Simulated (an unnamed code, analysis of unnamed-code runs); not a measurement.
# Li6Br3N (P2_1/c), nudged elastic band: V_Li hop (2.7 Å) (q = 0), part 3 of 4

Aim: the barrier of one jump in Li6Br3N (P2_1/c) at charge 0: V_Li hop (2.7 Å). The model is a cell of 40 host atoms with 1 Li taken out; Li is the atom that moves.

unnamed code; plane-wave PAW DFT, PBEsol; nudged elastic band between two relaxed defect structures.

So far: Set-up; Relaxation of the start point, charge 0; Relaxation of the end point, charge 0.

## 4. Nudged elastic band, charge 0

3 movable images are laid between the ends on straight lines. Each image feels the true force across the path and a spring force along it. The highest image is set to climb to the top of the path.

This step: plane-wave PAW DFT, PBEsol; nudged elastic band between two relaxed defect structures.

Input file q0_M1.neb/input.yaml:

```yaml
crystal:
  lattice:
    - [6.16672471, 6.29991558, -0.01161901]
    - [-6.16672471, 6.29991558, 0.01161901]
    - [-6.12768378, 0.0, 8.88140991]
  atoms:
    - { symbol: Li, position: [0.37677457, 0.07048656, 0.70583089] }
    - { symbol: Li, position: [0.8609206, 0.57072647, 0.69954959] }
    - { symbol: Li, position: [0.02942751, 0.80682199, 0.96415492] }
    - { symbol: Li, position: [0.53083891, 0.30375998, 0.97127994] }
    - { symbol: Li, position: [0.46370747, 0.69105966, 0.03456066] }
    - { symbol: Li, position: [0.96639387, 0.19280098, 0.02962848] }
    - { symbol: Li, position: [0.94313511, 0.71876994, 0.46846937] }
    - { symbol: Li, position: [0.03669379, 0.28768868, 0.51999286] }
    - { symbol: Li, position: [0.55332393, 0.79576814, 0.52692222] }
    - { symbol: Li, position: [0.34403156, 0.41259078, 0.08845423] }
    - { symbol: Li, position: [0.83617563, 0.91911777, 0.0703972] }
    - { symbol: Li, position: [0.31615687, 0.60791732, 0.80594752] }
    - { symbol: Li, position: [0.81423513, 0.11491359, 0.79357824] }
    - { symbol: Li, position: [0.33343047, 0.42407957, 0.56429619] }
    - { symbol: Li, position: [0.82758873, 0.91919701, 0.57088401] }
    - { symbol: Li, position: [0.1410514, 0.42736237, 0.29236778] }
    - { symbol: Li, position: [0.63533423, 0.93399855, 0.30034509] }
    - { symbol: Li, position: [0.18037476, 0.88954151, 0.19544535] }
    - { symbol: Li, position: [0.68280793, 0.38159486, 0.20672452] }
    - { symbol: Li, position: [0.15768546, 0.07961211, 0.91928374] }
    - { symbol: Li, position: [0.66038411, 0.57670316, 0.93032733] }
    - { symbol: Li, position: [0.19451006, 0.0778214, 0.42843894] }
    - { symbol: Li, position: [0.66972649, 0.58447516, 0.43103863] }
    - { symbol: Br, position: [0.35673291, 0.10745216, 0.26452027] }
    - { symbol: Br, position: [0.87450546, 0.60605412, 0.2616365] }
    - { symbol: Br, position: [0.13650888, 0.38557706, 0.73538928] }
    - { symbol: Br, position: [0.63434439, 0.88244924, 0.74813034] }
    - { symbol: Br, position: [0.14327433, 0.88969806, 0.75671087] }
    - { symbol: Br, position: [0.63660029, 0.38091387, 0.76061521] }
    - { symbol: Br, position: [0.35830422, 0.61311746, 0.24831041] }
    - { symbol: Br, position: [0.8717496, 0.1148692, 0.24739252] }
    - { symbol: Br, position: [0.00281001, 0.50011612, -0.00401946] }
    - { symbol: Br, position: [0.50312233, -0.00420524, 0.00773326] }
    - { symbol: Br, position: [0.25242797, 0.74601188, 0.5058706] }
    - { symbol: Br, position: [0.74858119, 0.24908123, 0.49911772] }
    - { symbol: "N", position: [0.24059001, 0.25140357, 0.50223332] }
    - { symbol: "N", position: [0.7491664, 0.75217001, 0.49996124] }
    - { symbol: "N", position: [-0.0028785, 0.0006329, -0.0046216] }
    - { symbol: "N", position: [0.49927705, 0.49509686, 0.00632218] }
basis:
  ecutwfc: 420
  xc_grid: 2
hamiltonian:
  xc: pbesol
kpoints:
  mp_grid: { grid: [1, 1, 1], shift: [0.25, 0.25, 0.25] }
magnetization:
  spin_polarized: true
  initial_magnetization: 1
  spin_locking: { lock_magnetization: hard }
scf:
  occupations: { method: fixed }
  max_iter: 60
output:
  forces: true
neb:
  images: 3
  f_tol: 0.03
  climbing: true
  initial_path: linear
  max_iterations: 45
  order_check: false
  final_atoms:
    - { symbol: Li, position: [0.37000481, 0.08770228, 0.71082595] }
    - { symbol: Li, position: [0.85472798, 0.5594721, 0.69555347] }
    - { symbol: Li, position: [0.03035243, 0.79572019, 0.97680307] }
    - { symbol: Li, position: [0.52011442, 0.31185126, 0.95879509] }
    - { symbol: Li, position: [0.46483967, 0.69534838, 0.03063744] }
    - { symbol: Li, position: [0.97801664, 0.19288436, 0.03329495] }
    - { symbol: Li, position: [0.94605388, 0.71525387, 0.47379001] }
[... 8 lines left out ...]
    - { symbol: Li, position: [0.44116013, 0.24399723, 0.44776553] }
    - { symbol: Li, position: [0.64586321, 0.94312611, 0.30599797] }
    - { symbol: Li, position: [0.18887147, 0.88359755, 0.19759553] }
    - { symbol: Li, position: [0.67691401, 0.38795472, 0.19695127] }
    - { symbol: Li, position: [0.15182881, 0.07625875, 0.91276727] }
    - { symbol: Li, position: [0.66153066, 0.57924101, 0.92559221] }
    - { symbol: Li, position: [0.17614429, 0.09045521, 0.41626827] }
    - { symbol: Li, position: [0.67158582, 0.59956793, 0.41229209] }
    - { symbol: Br, position: [0.35873679, 0.11772771, 0.25641137] }
    - { symbol: Br, position: [0.86780303, 0.60453826, 0.26645342] }
    - { symbol: Br, position: [0.13632947, 0.38834154, 0.72951119] }
    - { symbol: Br, position: [0.61987154, 0.89469262, 0.73624237] }
    - { symbol: Br, position: [0.14615323, 0.89408632, 0.75697588] }
    - { symbol: Br, position: [0.61841944, 0.3790198, 0.74488954] }
    - { symbol: Br, position: [0.36220425, 0.59526053, 0.2558928] }
    - { symbol: Br, position: [0.86496649, 0.12353716, 0.23866355] }
    - { symbol: Br, position: [-0.01222593, 0.50888648, -0.02639953] }
    - { symbol: Br, position: [0.50215691, -0.0043325, 0.01167028] }
    - { symbol: Br, position: [0.24517539, 0.76033861, 0.49465442] }
    - { symbol: Br, position: [0.75390087, 0.24129717, 0.50150152] }
    - { symbol: "N", position: [0.2552013, 0.24761791, 0.5024286] }
    - { symbol: "N", position: [0.7495291, 0.75213281, 0.50056103] }
    - { symbol: "N", position: [0.00064407, -0.00342981, 0.00087414] }
    - { symbol: "N", position: [0.4951052, 0.50236274, -0.00285593] }
```

On the command line:

```console
> dft run input.yaml --threads 4 --pin off --max-ram 7536MiB --backend cpu --events-out ev --progress --plain --runs-dir out
```

Numbers of over 12 decimals in the logs are rounded to 6 here.

The program printed:

```text
[...]
Warning: neb: disabling space-group detection — the band's intermediate images generally break the endpoint symmetry, so the full k-mesh is solved, and no spatial operation symmetrises the density, except that a semilocal band can use its path's symmetry [...]
[...]
parallel-image band execution: 3 concurrent image workers
NEB image 0
Crystal: 39 atoms, lattice volume = 689.186 Å³
Basis set: ecut = 420 eV, 13477 PW (Γ), exchange–correlation on 120×120×150 points (8 copies of the dense FFT grid, shifted against one another)
Bands: 126, of which v1, the nominal top of the filled ones, is band 87 counted from 1 (86 counted from 0)
Symmetry: 1 space group operations
k-points: 1
[...]
Starting moments: Σ|m| = 1 μB on 39 of 39 sites
[...]
SCF iter   1: F=—  HF=-39092.637312 eV  |F-HF|=—  |Δ(HF+E_count)|=         —  Δρ=4.07e-2 (↑3.75e-2 ↓4.07e-2)  dr2=1.01e2  dr2_m=1.35e-1  M=1.000 μB ∫|m|=1.019 μB  β_m=0.30  ethr=3.10e-3  ⟨swp⟩=6.0  Hψ=872  notcnv=0  defer=66
[...]
SCF iter  15: F=-39062.206306 eV  HF=-39062.206306 eV  |F-HF|=1.56e-9  |Δ(HF+E_count)|=   1.92e-9  Δρ=3.58e-7 (↑1.86e-7 ↓3.58e-7)  dr2=2.39e-9  dr2_m=1.74e-10  M=1.000 μB ∫|m|=1.094 μB  ethr=1.38e-11  ⟨swp⟩=1.0  Hψ=553  notcnv=0
SCF 1 converged in 15 iterations: F = -39062.206306 eV  dr2 = 2.39e-9
[...]
NSCF: frozen V_eff on 1 k-points
NEB image 4
SCF iter   1: F=—  HF=-39092.594753 eV  |F-HF|=—  |Δ(HF+E_count)|=         —  Δρ=4.03e-2 (↑3.75e-2 ↓4.03e-2)  dr2=1.00e2  dr2_m=7.57e-2  M=1.000 μB ∫|m|=1.016 μB  β_m=0.30  ethr=3.10e-3  ⟨swp⟩=6.0  Hψ=856  notcnv=0  defer=68
[...]
SCF iter  15: F=-39062.229288 eV  HF=-39062.229288 eV  |F-HF|=2.18e-11  |Δ(HF+E_count)|=   3.36e-9  Δρ=3.72e-7 (↑1.42e-7 ↓3.72e-7)  dr2=1.19e-9  dr2_m=2.62e-10  M=1.000 μB ∫|m|=1.084 μB  ethr=5.50e-12  ⟨swp⟩=1.0  Hψ=548  notcnv=0
SCF 2 converged in 15 iterations: F = -39062.229288 eV  dr2 = 1.19e-9
[...]
NEB end point (image 0): max|allowed force component| = 1.072e-2 eV/Å (the criterion of neb.relax_end_points is 1.000e-2)
NEB end point (image 4): max|allowed force component| = 1.249e-2 eV/Å (the criterion of neb.relax_end_points is 1.000e-2)
NEB image 1
[...]
SCF iter   1: F=—  HF=-39093.735551 eV  |F-HF|=—  |Δ(HF+E_count)|=         —  Δρ=4.15e-2 (↑3.83e-2 ↓4.15e-2)  dr2=1.04e2  dr2_m=1.41e-1  M=1.000 μB ∫|m|=1.020 μB  β_m=0.30  ethr=3.10e-3  ⟨swp⟩=6.0  Hψ=872  notcnv=0  defer=66
[...]
SCF iter  16: F=-39061.766981 eV  HF=-39061.766981 eV  |F-HF|=4.74e-9  |Δ(HF+E_count)|=   7.77e-9  Δρ=7.48e-7 (↑3.40e-7 ↓7.48e-7)  dr2=8.87e-9  dr2_m=9.03e-10  M=1.000 μB ∫|m|=1.098 μB  ethr=5.78e-11  ⟨swp⟩=4.0  Hψ=582  notcnv=0
SCF 3 converged in 16 iterations: F = -39061.766981 eV  dr2 = 8.87e-9
NEB image 2
[...]
SCF iter   1: F=—  HF=-39094.021463 eV  |F-HF|=—  |Δ(HF+E_count)|=         —  Δρ=4.19e-2 (↑3.88e-2 ↓4.19e-2)  dr2=1.05e2  dr2_m=1.34e-1  M=1.000 μB ∫|m|=1.021 μB  β_m=0.30  ethr=3.10e-3  ⟨swp⟩=6.5  Hψ=867  notcnv=0  defer=66
[...]
SCF iter  19: F=-39061.264113 eV  HF=-39061.264113 eV  |F-HF|=8.77e-9  |Δ(HF+E_count)|=   7.57e-9  Δρ=7.20e-7 (↑2.77e-7 ↓7.20e-7)  dr2=1.15e-8  dr2_m=5.41e-10  M=1.000 μB ∫|m|=1.106 μB  ethr=5.78e-11  ⟨swp⟩=2.0  Hψ=626  notcnv=0
SCF 4 converged in 19 iterations: F = -39061.264113 eV  dr2 = 1.15e-8
NEB image 3
SCF iter   1: F=—  HF=-39093.746198 eV  |F-HF|=—  |Δ(HF+E_count)|=         —  Δρ=4.13e-2 (↑3.83e-2 ↓4.13e-2)  dr2=1.03e2  dr2_m=1.04e-1  M=1.000 μB ∫|m|=1.019 μB  β_m=0.30  ethr=3.10e-3  ⟨swp⟩=6.0  Hψ=844  notcnv=0  defer=66
[...]
SCF iter  18: F=-39061.773067 eV  HF=-39061.773067 eV  |F-HF|=5.75e-10  |Δ(HF+E_count)|=   1.82e-9  Δρ=3.56e-7 (↑1.61e-7 ↓3.56e-7)  dr2=1.98e-9  dr2_m=1.87e-10  M=1.000 μB ∫|m|=1.090 μB  ethr=1.06e-11  ⟨swp⟩=1.5  Hψ=556  notcnv=0
SCF 5 converged in 18 iterations: F = -39061.773067 eV  dr2 = 1.98e-9
NEB iter   1: max|band force component| = 3.349e0 eV/Å  barrier→ = 0.9422 eV  barrier← = 0.9652 eV  Δτ_max = 0.1848 Å  (83 SCF iters)
  M     (μB):  +1.0000  +1.0000  +1.0000  +1.0000  +1.0000
  M_abs (μB):   1.0935   1.0969   1.1050   1.0889   1.0836
NEB image 1
[...]
Starting moments: Σ|m| = 1 μB on 39 of 39 sites; this step starts from the density that it was given
[...]
SCF iter  12: F=-39061.989897 eV  HF=-39061.989897 eV  |F-HF|=2.35e-9  |Δ(HF+E_count)|=   2.68e-8  Δρ=6.51e-7 (↑5.04e-7 ↓6.51e-7)  dr2=8.90e-9  dr2_m=2.90e-10  M=1.000 μB ∫|m|=1.100 μB  ethr=5.78e-11  ⟨swp⟩=2.0  Hψ=650  notcnv=0
SCF 6 converged in 12 iterations: F = -39061.989897 eV  dr2 = 8.90e-9
NEB image 2
[...]
SCF iter  18: F=-39061.712144 eV  HF=-39061.712144 eV  |F-HF|=1.56e-8  |Δ(HF+E_count)|=   1.35e-9  Δρ=9.13e-7 (↑3.16e-7 ↓9.13e-7)  dr2=1.77e-8  dr2_m=8.49e-10  M=1.000 μB ∫|m|=1.112 μB  ethr=2.10e-11  ⟨swp⟩=1.0  Hψ=551  notcnv=0
SCF 7 converged in 18 iterations: F = -39061.712144 eV  dr2 = 1.77e-8
NEB image 3
[...]
SCF iter  15: F=-39062.011981 eV  HF=-39062.011981 eV  |F-HF|=3.64e-11  |Δ(HF+E_count)|=  1.60e-10  Δρ=1.60e-7 (↑6.88e-8 ↓1.60e-7)  dr2=2.17e-10  dr2_m=4.95e-11  M=1.000 μB ∫|m|=1.093 μB  ethr=9.49e-12  ⟨swp⟩=1.0  Hψ=553  notcnv=0
SCF 8 converged in 15 iterations: F = -39062.011981 eV  dr2 = 2.17e-10
NEB iter   2: max|band force component| = 1.854e0 eV/Å  barrier→ = 0.4942 eV  barrier← = 0.5171 eV  Δτ_max = 0.1706 Å  (45 SCF iters)
  M     (μB):  +1.0000  +1.0000  +1.0000  +1.0000  +1.0000
  M_abs (μB):   1.0935   1.0989   1.1113   1.0923   1.0836
NEB image 1
[...]
SCF iter  12: F=-39062.101952 eV  HF=-39062.101952 eV  |F-HF|=5.75e-10  |Δ(HF+E_count)|=   2.10e-8  Δρ=4.51e-7 (↑2.55e-7 ↓4.51e-7)  dr2=2.61e-9  dr2_m=3.48e-10  M=1.000 μB ∫|m|=1.099 μB  ethr=5.78e-11  ⟨swp⟩=2.0  Hψ=550  notcnv=0
SCF 9 converged in 12 iterations: F = -39062.101952 eV  dr2 = 2.61e-9
NEB image 2
[...]
SCF iter  15: F=-39061.940058 eV  HF=-39061.940058 eV  |F-HF|=1.16e-10  |Δ(HF+E_count)|=  5.97e-10  Δρ=1.22e-7 (↑7.09e-8 ↓1.22e-7)  dr2=2.43e-10  dr2_m=2.05e-11  M=1.000 μB ∫|m|=1.114 μB  ethr=1.01e-11  ⟨swp⟩=1.0  Hψ=554  notcnv=0
SCF 10 converged in 15 iterations: F = -39061.940058 eV  dr2 = 2.43e-10
NEB image 3
[...]
NEB image 3
[...]
SCF iter  10: F=-39062.200027 eV  HF=-39062.200027 eV  |F-HF|=8.44e-10  |Δ(HF+E_count)|=   1.10e-8  Δρ=3.16e-7 (↑1.81e-7 ↓3.16e-7)  dr2=1.27e-9  dr2_m=1.56e-10  M=1.000 μB ∫|m|=1.089 μB  ethr=7.72e-12  ⟨swp⟩=1.0  Hψ=579  notcnv=0
SCF 59 converged in 10 iterations: F = -39062.200027 eV  dr2 = 1.27e-9
NEB image 1
[...]
NEB image 3
[...]
NEB image 2
[...]
the band table was solved once a step of the walk had ended and its energy, with any forces and stress, was formed, with the checks that follow a solve (1448 applications of the Hamiltonian). They found nothing against the state; [...]
NEB iter  21: max|band force component| = 1.992e-2 eV/Å  barrier→ = 0.1050 eV  barrier← = 0.1280 eV  CI = image 2  Δτ_max = 0.0000 Å  (29 SCF iters)
  M     (μB):  +1.0000  +1.0000  +1.0000  +1.0000  +1.0000
  M_abs (μB):   1.0935   1.0943   1.0965   1.0885   1.0836
NEB image 0, for a test of the images' electronic states
[...]
SCF iter  12: F=-39062.206306 eV  HF=-39062.206306 eV  |F-HF|=6.96e-8  |Δ(HF+E_count)|=   2.12e-8  Δρ=1.56e-6 (↑1.36e-6 ↓1.56e-6)  dr2=8.03e-8  dr2_m=1.88e-10  M=1.000 μB ∫|m|=1.094 μB  ethr=4.87e-11  ⟨swp⟩=2.0  Hψ=655  notcnv=0
SCF 60 converged in 12 iterations: F = -39062.206306 eV  dr2 = 8.03e-8
NEB image 2, for a test of the images' electronic states
[...]
SCF iter  13: F=-39062.101313 eV  HF=-39062.101313 eV  |F-HF|=6.75e-9  |Δ(HF+E_count)|=   3.14e-8  Δρ=8.05e-7 (↑4.21e-7 ↓8.05e-7)  dr2=1.32e-8  dr2_m=7.72e-10  M=1.000 μB ∫|m|=1.097 μB  ethr=2.89e-11  ⟨swp⟩=2.0  Hψ=707  notcnv=0
SCF 61 converged in 13 iterations: F = -39062.101313 eV  dr2 = 1.32e-8
NEB image 2, for a test of the images' electronic states
[...]
SCF iter  15: F=-39062.101313 eV  HF=-39062.101313 eV  |F-HF|=2.12e-9  |Δ(HF+E_count)|=  6.11e-10  Δρ=4.61e-7 (↑3.02e-7 ↓4.61e-7)  dr2=3.64e-9  dr2_m=3.90e-10  M=1.000 μB ∫|m|=1.097 μB  ethr=1.22e-11  ⟨swp⟩=1.0  Hψ=553  notcnv=0
SCF 62 converged in 15 iterations: F = -39062.101313 eV  dr2 = 3.64e-9
NEB image 4, for a test of the images' electronic states
[...]
SCF iter  13: F=-39062.229287 eV  HF=-39062.229288 eV  |F-HF|=2.26e-8  |Δ(HF+E_count)|=   2.28e-8  Δρ=1.18e-6 (↑8.98e-7 ↓1.18e-6)  dr2=3.05e-8  dr2_m=1.42e-9  M=1.000 μB ∫|m|=1.084 μB  ethr=5.78e-11  ⟨swp⟩=2.0  Hψ=650  notcnv=0
SCF 63 converged in 13 iterations: F = -39062.229287 eV  dr2 = 3.05e-8
electronic states of the nudged elastic band's images, tested at iteration 21, where its forces meet neb.f_tol (images are counted from 0 at the initial end point): SCFs from a neighbouring image's density for 0, 2, 4. [...]
SCF converged after 9 iterations
[...]
Magnetization: 1.0000 μB (87.0000 up, 86.0000 down)
Absolute magnetization: 1.0965 μB (∫|ρ↑−ρ↓|, with the PAW one-centre terms)
[...]
Per-site moments (μB) at R_I (Å): [(0.00843282, 0.805325), (0.000641106, 0.791982), (-1.571817415302787e-5, 0.789397), [... 36 left out ...]
Free energy (F): -39062.101313 eV
[...]
Internal energy: -39062.101313 eV  (E = F + TS)
E sigma→0 (E₀):  -39062.101313 eV
Fermi energy:    3.136484 (↑ 3.114769, ↓ 3.136484) eV
[...]
--- Forces (eV/Å), atoms counted from 1 ---
  atom   1  Li    -0.00129479    -0.00291268     0.00156231
  atom   2  Li    -0.00016686    -0.00102624     0.00033501
  [... 5 atoms left out ...]
  atom   8  Li     0.00166157    -0.00019150     0.00095199
  [... 1 atom left out ...]
  atom  10  Li     0.00103134     0.00192038    -0.00039074
  [... 3 atoms left out ...]
  atom  14  Li    -0.00031064     0.00093368    -0.00039233
  [... 1 atom left out ...]
  atom  16  Li    -0.00195205     0.00111853    -0.00338046
  [... 5 atoms left out ...]
  atom  22  Li     0.00211927     0.00150048    -0.00117776
  [... 1 atom left out ...]
  atom  24  Br    -0.00163924    -0.00169757     0.00053685
  [... 5 atoms left out ...]
  atom  30  Br     0.00134009    -0.00051771     0.00167384
  [... 1 atom left out ...]
  atom  32  Br    -0.00066081    -0.00084776    -0.00089929
  [... 3 atoms left out ...]
  atom  36  N      0.00093994    -0.00023843    -0.00028345
  [... 3 atoms left out ...]
  max |Σ_I F_I| component: 1.54e-5 eV/Å
--- Band table (eV) ---
[...]
this run last wrote the band of iteration 21 to <dir>; this run last wrote the band within `neb.f_tol` of iteration 19 to <dir>
--- NEB band (5 images, 21 band iterations, 665 SCF iterations, 53 more in tests of the images' electronic states and relaxations of end points) ---
  forward barrier  = 0.104994 eV
  backward barrier = 0.127975 eV
  climbing image's point = of an order that was not read
  energies are F+E_penalty+E_count in eV, relative to image 0
  image     s (Å)  Δ vs image 0  max|band force component| (eV/Å)     M (μB)  M_abs (μB)
      0    0.0000      0.000000                                 —    +1.0000      1.0935
      1    0.9515      0.051238                          1.992e-2    +1.0000      1.0943
  *   2    1.9028      0.104994                          3.841e-3    +1.0000      1.0965
      3    2.8620      0.006279                          1.181e-2    +1.0000      1.0885
      4    3.8212     -0.022981                                 —    +1.0000      1.0836
  climbing-image geometry (image 2):
  cell:  # Å, volume = 689.1857 Å³
    - [6.16672471, 6.29991558, -0.01161901]
    - [-6.16672471, 6.29991558, 0.01161901]
    - [-6.12768378, 0.0, 8.88140991]
  atoms:
    - { symbol: Li, position: [0.357833, 0.075532, 0.713264] }
    - { symbol: Li, position: [0.875398, 0.568907, 0.701431] }
    - { symbol: Li, position: [0.035513, 0.797633, 0.978440] }
    - { symbol: Li, position: [0.557644, 0.308064, 0.970850] }
    - { symbol: Li, position: [0.448161, 0.688998, 0.029539] }
    - { symbol: Li, position: [0.958068, 0.196678, 0.024250] }
    - { symbol: Li, position: [0.939914, 0.737521, 0.460600] }
    - { symbol: Li, position: [0.036979, 0.290989, 0.513108] }
    - { symbol: Li, position: [0.563658, 0.761219, 0.547010] }
    - { symbol: Li, position: [0.317133, 0.409427, 0.030202] }
    - { symbol: Li, position: [0.835556, 0.914945, 0.078716] }
    - { symbol: Li, position: [0.345350, 0.623890, 0.791873] }
    - { symbol: Li, position: [0.803733, 0.106454, 0.796660] }
    - { symbol: Li, position: [0.322525, 0.427319, 0.561034] }
    - { symbol: Li, position: [0.819860, 0.916614, 0.579019] }
    - { symbol: Li, position: [0.297721, 0.348095, 0.334334] }
    - { symbol: Li, position: [0.628762, 0.935491, 0.305178] }
    - { symbol: Li, position: [0.176613, 0.895495, 0.195644] }
    - { symbol: Li, position: [0.663983, 0.380219, 0.209502] }
    - { symbol: Li, position: [0.147579, 0.078556, 0.914104] }
    - { symbol: Li, position: [0.683126, 0.586244, 0.956848] }
    - { symbol: Li, position: [0.182756, 0.075926, 0.429750] }
    - { symbol: Li, position: [0.685204, 0.587686, 0.426555] }
    - { symbol: Br, position: [0.351727, 0.123479, 0.251557] }
    - { symbol: Br, position: [0.875640, 0.598860, 0.270716] }
    - { symbol: Br, position: [0.144130, 0.386295, 0.741070] }
    - { symbol: Br, position: [0.612900, 0.887486, 0.740566] }
    - { symbol: Br, position: [0.143554, 0.881004, 0.763567] }
    - { symbol: Br, position: [0.631000, 0.386963, 0.748308] }
    - { symbol: Br, position: [0.369109, 0.631803, 0.246256] }
    - { symbol: Br, position: [0.866455, 0.116374, 0.246058] }
    - { symbol: Br, position: [-0.000737, 0.503397, -0.009413] }
    - { symbol: Br, position: [0.503166, -0.000369, 0.007793] }
    - { symbol: Br, position: [0.247660, 0.753643, 0.496037] }
    - { symbol: Br, position: [0.749120, 0.243789, 0.503933] }
    - { symbol: N, position: [0.248135, 0.246951, 0.503471] }
    - { symbol: N, position: [0.751969, 0.752500, 0.503420] }
    - { symbol: N, position: [-0.008620, -0.000606, -0.003403] }
    - { symbol: N, position: [0.502821, 0.498012, 0.000733] }
```

Run time: 11 min. Hardware: 4 threads of Arm Neoverse V2, shared host; peak memory 3 GiB; 32 min of CPU time.

The column dr2 measures how far the density is from self-consistency, as an energy; F and HF (Harris–Foulkes) agree once it is small.

Images along the path:

| image | path (Å) | energy (eV) | Li16: x, y, z (Å) |
| --- | --- | --- | --- |
| 0 | 0.000 | 0.0000 | -3.557, 3.581, 2.600 |
| 1 | 0.951 | 0.0512 | -3.081, 3.707, 2.625 |
| 2 | 1.903 | 0.1050 | -2.359, 4.069, 2.970 |
| 3 | 2.862 | 0.0063 | -1.828, 4.383, 3.566 |
| 4 | 3.821 | -0.0230 | -1.528, 4.316, 3.974 |

Read from the output:

- free energy: -39062.1013 eV
- total moment: 1 μB
- integral of the absolute spin density: 1.096 μB
- spin contamination: 0.004482
- barrier forward: 0.1050 eV
- barrier backward: 0.1280 eV
- end less start: -0.02298 eV
- hop length: 2.559 Å

Track of the atom that was set to move:

| image | x (Å) | y (Å) | z (Å) | nearest neighbour | distance (Å) |
| --- | --- | --- | --- | --- | --- |
| 0 | -3.557 | 3.581 | 2.6 | N | 1.966 |
| 1 | -3.081 | 3.707 | 2.625 | N | 1.945 |
| 2 | -2.359 | 4.069 | 2.97 | N | 1.916 |
| 3 | -1.828 | 4.383 | 3.566 | N | 1.943 |
| 4 | -1.528 | 4.316 | 3.974 | N | 1.954 |

The band met its tolerance of 0.03 eV/Å after 21 iterations, with image 2 on top (the start counts as 0). Li16, which moves farthest between the ends, has 1 N at 1.97 Å nearest at the start and 1 N at 1.92 Å at the top.

[end of part 3 of 4]

[Logs are printed without paths, hosts, clocks, repeated set-up lines and the standing remarks that a program may print on its own settings, such as how far it seeks lower states.]

[Hosts, paths, dates, database ids (printed as entryN), source tags and the programs' standing remarks are cut or masked in the printed files.]
